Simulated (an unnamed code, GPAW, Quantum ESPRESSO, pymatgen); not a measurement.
**HfRu: relaxed cells against the measured structure**

The experiment: a structure determination of HfRu (Moscow university chemistry bulletin 27 96 1972; from the Crystallography Open Database) gives coordinates of symmetry Pm-3m and, in the standard setting, a = 3.2330 Å; the temperature isn't stated. Of 1 other database entry left by a screen for date, conditions and known doubts (one for each paper, copies merged, outliers from papers on other subjects dropped), 1 agrees within 0.3 % on the edges; its volume differs by -0.7 %. The calculations give a static lattice, without the thermal and zero-point expansion that the measured cell holds, so a cell somewhat smaller than measured can be the better one. How near does each level of theory come, and at what cost?

Main program and level: unnamed code; plane-wave DFT, scalar-relativistic, without spin-orbit coupling but for the step that adds it; levels PBEsol, LDA, r2SCAN, r2SCAN+rVV10 and PBEsol-D3(BJ), program as each step says.

**1. Set-up**

The structure is cubic, space group Pm-3m (No. 221). The conventional cell has a = 3.233 Å, b = 3.233 Å, c = 3.233 Å, α = 90.00°, β = 90.00°, γ = 90.00°. Hf has 8 Ru at 2.80 Å nearest. Nearest to Ru lie 8 Hf at 2.80 Å. Farther neighbours are not listed.

**2. PBEsol, the base run**

PBEsol is the base level; it sets the cell against which the other runs are read. The cutoff is 420 eV.

The input, input.yaml:

```yaml
crystal:
  lattice:
    - [3.233, 0.0, 0.0]
    - [0.0, 3.233, 0.0]
    - [0.0, 0.0, 3.233]
  atoms:
    - { symbol: Hf, position: [0.0, 0.0, 0.0] }
    - { symbol: Ru, position: [0.5, 0.5, 0.5] }
kpoints:
  mp_grid: { grid: [10, 10, 10] }
scf:
  occupations: { method: fermi_dirac, width: 0.05 }
hamiltonian:
  xc: pbesol
  pseudopotentials: { kind: paw }
relax:
  f_tol: 0.01
  max_steps: 60
  cell: { stress_tol: 0.02 }
output:
  forces: true
  stress: true
  write_density: true
  write_potential: true
  elf: true
  volumetric_format: npy
```

Run with:

```console
> dft run input.yaml --threads 4 --pin off --max-ram 8192MiB --backend cpu --events-out ev --progress --plain --runs-dir out
```

Numbers of over 12 decimals in the logs are rounded to 6 here.

The log of the run:

```text
Engine: dft, aarch64-unknown-linux-gnu
Pseudopotentials: kind: paw
Pseudopotential: Hf, paw, valence charge 26, recommended cutoff 420 eV (normal), Hf.paw
Pseudopotential: Ru, paw, valence charge 16, recommended cutoff 420 eV (normal), Ru.paw
Functional definition: PBEsol
  exchange = pbesol_x
  correlation = pbesol_c
Crystal: 2 atoms, lattice volume = 33.792 Å³
Basis set: ecut = 420 eV, 691 PW (Γ), exchange–correlation on 48×48×48 points (8 copies of the dense FFT grid, shifted against one another)
Bands: 26, of which v1, the nominal top of the filled ones, is band 21 counted from 1 (20 counted from 0)
Symmetry: 48 space group operations
Space group: Pm-3m (ITA 221), of the structure as read, at distance tolerance 3.2e-5 Å
k-points: 56 of 1000
Non-local potential: Hf, projectors of the file, l = 0: 3, l = 1: 2, l = 2: 2, l = 3: 3
Non-local potential: Ru, projectors of the file, l = 0: 3, l = 1: 2, l = 2: 2, l = 3: 1
PAW form: soft (Blöchl's): semilocal exchange-correlation on the pseudo side does not see the compensation charge
PAW frozen core: Hf, regenerated for the run's functional, and the local potential with it (the file was generated under x = pbe(κ = 0.804, μ = 0.219515), c = pbe(β = 0.066725))
PAW frozen core: Ru, regenerated for the run's functional, and the local potential with it (the file was generated under x = pbe(κ = 0.804, μ = 0.219515), c = pbe(β = 0.066725))
PAW one-centre angular grid: Hf, 590 points (default); XC on 64 Gauss nodes
PAW one-centre angular grid: Ru, 590 points (default); XC on 64 Gauss nodes
Initial density: superposition of atomic densities (neutral atoms: chi_scale 0, normalization atom), corrected by the library's trained network
Initial wavefunctions: pseudopotential atomic-orbital guess
Functional: x = pbesol(κ = 0.804, μ = 0.123457), c = pbesol(β = 0.046)
SCF iter   1: F=—  HF=-21416.060958 eV  |F-HF|=—  |Δ(HF+E_count)|=         —  Δρ=1.71e-2  dr2=1.75e-1  ethr=1.77e-3  ⟨swp⟩=5.6  Hψ=5798  notcnv=0
preconditioner: auto → Resta (q_TF=auto, 2.829 Å⁻¹)  ε∞=6.9  [insulator: Δε(μ)=0.165 eV  Ē_g=14.916 eV  σ=0.050 eV  W_gap=0.66  n_scr=18 (ndim 8)  ℏωp=36.1 eV  f_vac=0.000  D(μ)=0.28/eV (n_scr^D=0)  ε∞_Penn≈6.9]
SCF iter   2: F=—  HF=-21416.044288 eV  |F-HF|=—  |Δ(HF+E_count)|=   1.67e-2  Δρ=7.57e-3  dr2=3.92e-2  ethr=4.16e-4  ⟨swp⟩=1.9  Hψ=2072  notcnv=0  defer=3
preconditioner: auto → Kerker (q_TF=auto, 2.829 Å⁻¹)  [metal: Δε(μ)=0.071 eV  Ē_g=14.911 eV  σ=0.050 eV  W_gap=0.34  n_scr=18 (ndim 8)  ℏωp=36.1 eV  f_vac=0.000  D(μ)=0.46/eV (n_scr^D=0)]
SCF iter   3: F=—  HF=-21416.039521 eV  |F-HF|=—  |Δ(HF+E_count)|=   4.77e-3  Δρ=1.46e-3  dr2=7.75e-4  ethr=9.33e-5  ⟨swp⟩=1.9  Hψ=1713  notcnv=0  defer=10
SCF iter   4: F=—  HF=-21416.039455 eV  |F-HF|=—  |Δ(HF+E_count)|=   6.68e-5  Δρ=5.91e-4  dr2=2.01e-4  ethr=1.85e-6  ⟨swp⟩=2.2  Hψ=2624  notcnv=0  defer=10
SCF iter   5: F=—  HF=-21416.039239 eV  |F-HF|=—  |Δ(HF+E_count)|=   2.16e-4  Δρ=2.56e-4  dr2=1.58e-5  ethr=4.78e-7  ⟨swp⟩=2.0  Hψ=2543  notcnv=0  defer=10
SCF iter   6: F=—  HF=-21416.039223 eV  |F-HF|=—  |Δ(HF+E_count)|=   1.63e-5  Δρ=5.83e-5  dr2=5.04e-7  ethr=3.75e-8  ⟨swp⟩=2.0  Hψ=2559  notcnv=0  defer=10
SCF iter   7: F=—  HF=-21416.039222 eV  |F-HF|=—  |Δ(HF+E_count)|=   1.27e-7  Δρ=2.55e-5  dr2=2.07e-7  ethr=2.38e-10  ⟨swp⟩=7.8  Hψ=9050  notcnv=0
SCF iter   8: F=-21416.039222 eV  HF=-21416.039222 eV  |F-HF|=2.62e-9  |Δ(HF+E_count)|=  9.68e-10  Δρ=2.92e-6  dr2=1.97e-9  ethr=2.38e-10  ⟨swp⟩=7.1  Hψ=8366  notcnv=0
SCF 1 converged in 8 iterations: F = -21416.039222 eV  dr2 = 1.97e-9
  greatest PAW one-centre occupation: 0.999 electrons in one spin orbital (limit 2), on the Ru atom at site 1 (counted from 0), in its partial waves of l = 0
relax step   1: F+E_penalty+E_count = -21416.03922247 eV  Δ(F+E_penalty+E_count) = +0.000e0 eV  max|allowed force component| = 4.832e-29 eV/Å  Δτ_max = 0.0000 Å  P = -4.774 GPa  Ω = 33.792 Å³  (8 SCF iters, dr2 threshold 1.00e-7 eV, accepted)
[...]
relax step   2: F+E_penalty+E_count = -21415.98007746 eV  Δ(F+E_penalty+E_count) = +5.915e-2 eV  max|allowed force component| = 5.154e-29 eV/Å  Δτ_max = 0.0000 Å  P = +13.515 GPa  Ω = 31.206 Å³  energy of the carried Pulay correction = +1.005e-3 eV  (7 SCF iters, dr2 threshold 2.00e-7 eV, rejected (line search))
[...]
relax step   3: F+E_penalty+E_count = -21416.05136144 eV  Δ(F+E_penalty+E_count) = -1.214e-2 eV  max|allowed force component| = 3.629e-29 eV/Å  Δτ_max = 0.0000 Å  P = -0.460 GPa  Ω = 33.077 Å³  energy of the carried Pulay correction = +2.702e-4 eV  (11 SCF iters, accepted)
[...]
relax step   4: F+E_penalty+E_count = -21416.05149160 eV  Δ(F+E_penalty+E_count) = -1.302e-4 eV  max|allowed force component| = 3.813e-30 eV/Å  Δτ_max = 0.0000 Å  P = -0.006 GPa  Ω = 33.006 Å³  energy of the carried Pulay correction = +2.972e-4 eV  (6 SCF iters, dr2 threshold 2.00e-7 eV, accepted)
[...]
relax step   5: F+E_penalty+E_count = -21416.05118993 eV  Δ(F+E_penalty+E_count) = +3.017e-4 eV  max|allowed force component| = 5.391e-30 eV/Å  Δτ_max = 0.0000 Å  P = -0.002 GPa  Ω = 33.006 Å³  stress off target by 1.55e-3 GPa  SCF on the basis re-selected at this cell (its energy is not comparable with the rows above)  (6 SCF iters)
basis re-selected at this cell: Δ(F+E_penalty+E_count) = +3.017e-4 eV, ΔP = +0.004 GPa vs the last step (what re-selecting the basis moved, of the pressure what is left beyond the Pulay correction that the steps carried, after the strain that the cell walked since its last selection, with what the two solves' SCF thresholds leave and, on support functions, any second-order correction that the steps lacked; it is no m [...]
SCF converged after 6 iterations
Free energy (F): -21416.051190 eV
Harris-Foulkes:  -21416.051190 eV  (|F-HF|=0.00e0)
Internal energy: -21416.046906 eV  (E = F + TS)
E sigma→0 (E₀):  -21416.049048 eV
Entropy (-TS):   -0.004284 eV (-2.142 meV/atom)
Fermi energy:    23.229152 eV
--- Per-component energies (eV) ---
  E_band       = 66.683830
  E_kinetic    = 942.761558
  E_local      = -6005.369052  (includes V_loc(G=0)·N_el)
  E_nonlocal   = -892.133746
  E_hartree    = 2667.694696
  E_xc         = -489.001070
  E_vxc        = -506.933065  (∫ρ·V_xc dr)
  E_paw        = -10208.608500  (= ΣΔE_a)
  E_vpaw       = 1192.968983  (= ΣTr[D̂ρ^β])
  E_aug_tail   = -0.000190  (compensation charges beyond the density's cutoff)
  E_ewald      = -7432.894989
  E_core_change = 1.504388  (= ΣΔE_core)
  E_smearing   = -0.004284  (= −TS)
  E_closure    = -0.000000  (closes the sum)
  Σ components = -21416.051190   (vs F -21416.051190, Δ=0.00e0)
--- Forces (eV/Å), atoms counted from 1 ---
  atom   1  Hf     0.00000000     0.00000000    -0.00000000
  atom   2  Ru    -0.00000000    -0.00000000     0.00000000
  max |Σ_I F_I| component: 1.03e-29 eV/Å
--- Stress (GPa, compression-positive) ---
       -0.001548      -0.000000       0.000000
       -0.000000      -0.001548      -0.000000
        0.000000      -0.000000      -0.001548
  P = ⅓ Tr σ = -0.0015 GPa (-0.015 kbar)
--- Band table (eV; the first three rows and the last of 56) ---
  k-point 0: bands = [... 17 lower, 18.1109, 21.5362, 21.5362, 21.5362, 25.3489, 25.3489, 29.0456, 29.0456, ... 1 higher]
  k-point 1: bands = [... 17 lower, 18.2779, 21.5124, 21.5124, 21.5983, 25.0921, 25.4326, 28.1658, 28.1658, ... 1 higher]
  k-point 2: bands = [... 17 lower, 18.7174, 21.4610, 21.4610, 21.7702, 24.4111, 25.5815, 26.8287, 26.8287, ... 1 higher]
  k-point 55: bands = [... 17 lower, 20.1985, 21.3368, 21.3368, 21.3368, 23.3089, 23.3089, 29.6632, 29.6632, ... 1 higher]
--- Relaxed structure (4 steps of the walk, 3 accepted, 1 SCFs on fresh bases) ---
  F+E_penalty+E_count = -21416.05118993 eV   max|allowed force component| = 5.391e-30 eV/Å   (the final SCF, on the basis selected at the relaxed cell)
  cell:  # Å, volume = 33.0061 Å³
    - [3.207731, 0, 0]
    - [0, 3.207731, 0]
    - [0, 0, 3.207731]
  atoms:
    - { symbol: Hf, position: [0, 0, 0] }
    - { symbol: Ru, position: [0.5, 0.5, 0.5] }
```

Elapsed: 7.2 s, on 4 threads of Arm Neoverse N1, shared host; peak memory 0.38 GiB.

The PAW files were generated with PBE; the program regenerates their frozen core and local potential for this functional.

Step by step:

| step | energy less that of the first step (eV) | largest force component (eV/Å) | pressure (GPa) | volume (Å³) |
| --- | --- | --- | --- | --- |
| 1 | 0.0000 | 0.0000 | -4.77 | 33.79 |
| 2 | 0.0591 | 0.0000 | 13.51 | 31.21 |
| 3 | -0.0121 | 0.0000 | -0.46 | 33.08 |
| 4 | -0.0123 | 0.0000 | -0.01 | 33.01 |
| 5* | -0.0120 | 0.0000 | 0.00 | 33.01 |

Relaxation steps marked * repeat the geometry before them on a plane-wave basis chosen anew for their cell, so energy and pressure can jump there. Relaxation step 2 was tried and not accepted.

The run keeps the 48 symmetry operations that it works with, so distortions that break them were not tested.

| conventional cell, symmetrised | before | after | change |
| --- | --- | --- | --- |
| a (Å) | 3.233 | 3.208 | -0.8 % |
| b (Å) | 3.233 | 3.208 | -0.8 % |
| c (Å) | 3.233 | 3.208 | -0.8 % |
| volume (Å³/atom) | 16.90 | 16.50 | -2.3 % |

Final coordinates:

```xyz
2
Lattice="3.2077 0.0000 0.0000 0.0000 3.2077 0.0000 0.0000 0.0000 3.2077" Properties=species:S:1:pos:R:3 pbc="T T T"
Hf    0.0000    0.0000    0.0000
Ru    1.6039    1.6039    1.6039
```

Conventional cell: a = 3.2077 Å (-0.78 %); volume 16.503 Å³ an atom.

PBEsol: volume error -2.3 %.

Electrostatic potential energy in the ac plane at fractional y = 0.500, with atoms of Ru within 0.2 Å of it. With pseudopotentials it is smooth inside the atoms' cores, unlike the true potential.

Ten even steps from '_' (-83 eV) to '@' (25 eV):
```
@@@@@@@@@@@@@@@@@@@@@@@@@@@@@@@@@@
@@@@@@@@@@@@@@@@@@@@@@@@@@@@@@@@@@
@@@@@@@@@@@@@@@@@@@@@@@@@@@@@@@@@@
@@@@@@@@@@@@%%%%####%%%%@@@@@@@@@@
@@@@@@@@@@%%##++====++##%%@@@@@@@@
@@@@@@@@%%##==--::::--==##%%@@@@@@
@@@@@@@@%%++--..____..--++%%@@@@@@
@@@@@@@@##==::________::==##@@@@@@
@@@@@@@@##==::________::==##@@@@@@
@@@@@@@@%%++--..____..--++%%@@@@@@
@@@@@@@@%%##==--::::--==##%%@@@@@@
@@@@@@@@@@%%##++====++##%%@@@@@@@@
@@@@@@@@@@@@%%%%####%%%%@@@@@@@@@@
@@@@@@@@@@@@@@@@@@@@@@@@@@@@@@@@@@
@@@@@@@@@@@@@@@@@@@@@@@@@@@@@@@@@@
@@@@@@@@@@@@@@@@@@@@@@@@@@@@@@@@@@
@@@@@@@@@@@@@@@@@@@@@@@@@@@@@@@@@@
```
Columns run along a (3.2 Å; values clipped at the 3rd and 97th percentile), rows up along c (3.2 Å). Atoms in or near the plane, at fractional coordinates: Ru at (0.50, 0.50).

ELF in the ac plane at fractional y = 0.500, with atoms of Ru within 0.2 Å of it. It is the smooth field of the valence electrons, not physical close to the nuclei.

Values, 14 rows by 14 columns, each cell a mean:
```
0.24 0.27 0.34 0.40 0.42 0.39 0.35 0.34 0.36 0.40 0.42 0.39 0.33 0.26
0.31 0.33 0.36 0.37 0.33 0.27 0.22 0.20 0.22 0.28 0.34 0.37 0.36 0.33
0.39 0.39 0.37 0.33 0.29 0.26 0.25 0.24 0.25 0.27 0.29 0.34 0.37 0.39
0.45 0.41 0.33 0.29 0.34 0.44 0.47 0.47 0.47 0.42 0.32 0.29 0.34 0.42
0.46 0.38 0.27 0.28 0.46 0.63 0.64 0.63 0.65 0.61 0.42 0.27 0.28 0.40
0.44 0.33 0.21 0.27 0.52 0.66 0.56 0.47 0.58 0.65 0.47 0.25 0.22 0.36
0.43 0.31 0.19 0.27 0.52 0.62 0.43 0.29 0.47 0.63 0.47 0.24 0.20 0.34
0.44 0.33 0.21 0.27 0.52 0.65 0.53 0.43 0.56 0.64 0.47 0.25 0.22 0.35
0.45 0.37 0.26 0.28 0.48 0.65 0.65 0.62 0.66 0.63 0.44 0.26 0.27 0.39
0.45 0.40 0.32 0.28 0.36 0.48 0.52 0.52 0.52 0.46 0.34 0.29 0.33 0.42
0.41 0.40 0.37 0.32 0.28 0.28 0.27 0.27 0.27 0.28 0.29 0.33 0.37 0.40
0.32 0.34 0.37 0.37 0.32 0.26 0.21 0.19 0.21 0.27 0.33 0.37 0.36 0.34
0.25 0.28 0.34 0.40 0.40 0.37 0.33 0.31 0.33 0.38 0.41 0.39 0.33 0.27
0.21 0.25 0.32 0.41 0.45 0.45 0.44 0.43 0.44 0.46 0.45 0.39 0.31 0.24
```
Columns run along a (3.2 Å), rows up along c (3.2 Å). Atoms in or near the plane, at fractional coordinates: Ru at (0.50, 0.50).

**3. LDA**

The local density approximation comes next; it usually gives cells that are too small.

input.yaml: that of step 2 with these lines changed.

```diff
@@ -13,3 +13,3 @@
 hamiltonian:
-  xc: pbesol
+  xc: lda
   pseudopotentials: { kind: paw }
@@ -22,5 +22 @@
   stress: true
-  write_density: true
-  write_potential: true
-  elf: true
-  volumetric_format: npy
```

The log of the run:

```text
[...]
Crystal: 2 atoms, lattice volume = 33.792 Å³
Basis set: ecut = 420 eV, 691 PW (Γ)
Bands: 26, of which v1, the nominal top of the filled ones, is band 21 counted from 1 (20 counted from 0)
Symmetry: 48 space group operations
[...]
k-points: 56 of 1000
[...]
-0.001060       0.000000      -0.000000
        0.000000      -0.001060       0.000000
       -0.000000       0.000000      -0.001060
  P = ⅓ Tr σ = -0.0011 GPa (-0.011 kbar)
--- Relaxed structure (5 steps of the walk, 4 accepted, 1 SCFs on fresh bases) ---
[...]
cell:  # Å, volume = 32.1975 Å³
    - [3.181319, 0, 0]
    - [0, 3.181319, 0]
    - [0, 0, 3.181319]
  atoms:
    - { symbol: Hf, position: [0, 0, 0] }
    - { symbol: Ru, position: [0.5, 0.5, 0.5] }
[key lines of the parts left out:]
SCF converged after 6 iterations
Free energy (F): -21236.690430 eV
Fermi energy:    23.701191 eV
```

It took 7.5 s on 4 threads; peak memory 0.37 GiB; 26 s of CPU time.

Conventional cell: a = 3.1813 Å (-1.60 %); volume 16.099 Å³ an atom.

LDA: volume error -4.7 %, against -2.3 % for PBEsol; the edges move by 0.82 % at most.

**4. PBEsol, fixed cell**

Holding the measured cell shows how hard the functional pushes on it.

input.yaml: that of step 3 with these lines changed.

```diff
@@ -13,3 +13,3 @@
 hamiltonian:
-  xc: lda
+  xc: pbesol
   pseudopotentials: { kind: paw }
@@ -18,3 +18,2 @@
   max_steps: 60
-  cell: { stress_tol: 0.02 }
 output:
```

The log of the run:

```text
[...]
--- Stress (GPa, compression-positive) ---
       -4.773914      -0.000000       0.000000
       -0.000000      -4.773914       0.000000
        0.000000       0.000000      -4.773914
  P = ⅓ Tr σ = -4.7739 GPa (-47.739 kbar)
--- Relaxed structure (1 steps of the walk, 1 accepted, 0 SCFs on fresh bases) ---
  F+E_penalty+E_count = -21416.03922247 eV   max|allowed force component| = 3.280e-29 eV/Å
  atoms:
    - { symbol: Hf, position: [0.0, 0.0, 0.0] }
    - { symbol: Ru, position: [0.5, 0.5, 0.5] }
[key lines of the parts left out:]
SCF converged after 8 iterations
Free energy (F): -21416.039222 eV
Fermi energy:    22.621780 eV
```

Run time: 1.6 s. Hardware: 4 threads; peak memory 0.37 GiB; 5.2 s of CPU time.

Fixed cell: the pressure is -4.8 GPa, so this level wants a smaller cell.

**5. r2SCAN**

The meta-GGA r2SCAN adds the kinetic-energy density and is more flexible than a GGA; it wants a higher cutoff. The cutoff is 500 eV.

input.yaml: that of step 4 with these lines changed.

```diff
@@ -13,3 +13,3 @@
 hamiltonian:
-  xc: pbesol
+  xc: r2scan
   pseudopotentials: { kind: paw }
@@ -18,2 +18,3 @@
   max_steps: 60
+  cell: { stress_tol: 0.02 }
 output:
```

The log of the run:

```text
[...]
Crystal: 2 atoms, lattice volume = 33.792 Å³
Basis set: ecut = 500 eV, 847 PW (Γ), exchange–correlation on 96×96×96 points (64 copies of the dense FFT grid, shifted against one another)
Bands: 26, of which v1, the nominal top of the filled ones, is band 21 counted from 1 (20 counted from 0)
Symmetry: 48 space group operations
[...]
k-points: 56 of 1000
[...]
-0.017419      -0.000000       0.000000
       -0.000000      -0.017419       0.000000
        0.000000       0.000000      -0.017419
  P = ⅓ Tr σ = -0.0174 GPa (-0.174 kbar)
--- Relaxed structure (3 steps of the walk, 2 accepted, 1 SCFs on fresh bases) ---
[...]
cell:  # Å, volume = 33.6537 Å³
    - [3.228575, 0, 0]
    - [0, 3.228575, 0.0]
    - [0, 0.0, 3.228575]
  atoms:
    - { symbol: Hf, position: [0, 0, 0] }
    - { symbol: Ru, position: [0.5, 0.5, 0.5] }
[key lines of the parts left out:]
SCF converged after 6 iterations
Free energy (F): -21625.495865 eV
Fermi energy:    22.895140 eV
```

Wall time 10 s (4 threads); peak memory 0.45 GiB.

The PAW files were generated with PBE; the program regenerates their frozen core for this functional.

Conventional cell: a = 3.2286 Å (-0.14 %); volume 16.827 Å³ an atom.

r2SCAN: volume error -0.4 %, against -2.3 % for PBEsol; the edges move by 0.65 % at most.

**6. PBEsol, spin-orbit**

Spin-orbit coupling is switched on, with two-component states and the fully relativistic potentials that it needs; it matters most for heavy p elements.

input.yaml: that of step 5 with these lines changed.

```diff
@@ -13,4 +13,4 @@
 hamiltonian:
-  xc: r2scan
-  pseudopotentials: { kind: paw }
+  xc: pbesol
+  pseudopotentials: { kind: paw_fr }
 relax:
@@ -22 +22,4 @@
   stress: true
+magnetization:
+  noncollinear: true
+  spin_orbit: true
```

The log of the run:

```text
[...]
non-collinear run that drives no moment, with spin-orbit: no starting moment large enough to seed its density (crystal.atoms[].spin), no starting occupations that ask for one, no magnetisation constraint and no magnetic field, so the semilocal B_xc is pinned to zero
Crystal: 2 atoms, lattice volume = 33.792 Å³
[...]
0.000000       0.000308       0.000000
       -0.000000       0.000000       0.000308
  P = ⅓ Tr σ = 0.0003 GPa (0.003 kbar)
--- Relaxed structure (4 steps of the walk, 3 accepted, 1 SCFs on fresh bases) ---
[...]
cell:  # Å, volume = 32.9610 Å³
    - [3.206271, 0, 0]
    - [0, 3.206271, 0.0]
    - [0, 0.0, 3.206271]
  atoms:
    - { symbol: Hf, position: [0, 0, 0] }
    - { symbol: Ru, position: [0.5, 0.5, 0.5] }
[key lines of the parts left out:]
SCF converged after 8 iterations
Magnetization: |M| = 0.0000 μB,  M = (+0.0000, +0.0000, +0.0000) μB
Free energy (F): -21435.838175 eV
Fermi energy:    23.261942 eV
```

The job ended after 35 s (4 threads; peak memory 0.63 GiB).

Conventional cell: a = 3.2063 Å (-0.83 %); volume 16.481 Å³ an atom.

PBEsol, spin-orbit: volume error -2.5 %, against -2.3 % for PBEsol; the edges move by 0.05 % at most.

(Part 1 of 2 ends here.)

[Logs are printed without paths, hosts, clocks, repeated set-up lines and the standing remarks that a program may print on its own settings, such as how far it seeks lower states.]

[Hosts, paths, dates, database ids (printed as entryN), source tags and the programs' standing remarks are cut or masked in the printed files.]

[Quantum ESPRESSO's closing line is left out.]

[This study's Quantum ESPRESSO runs used version 7.5.]
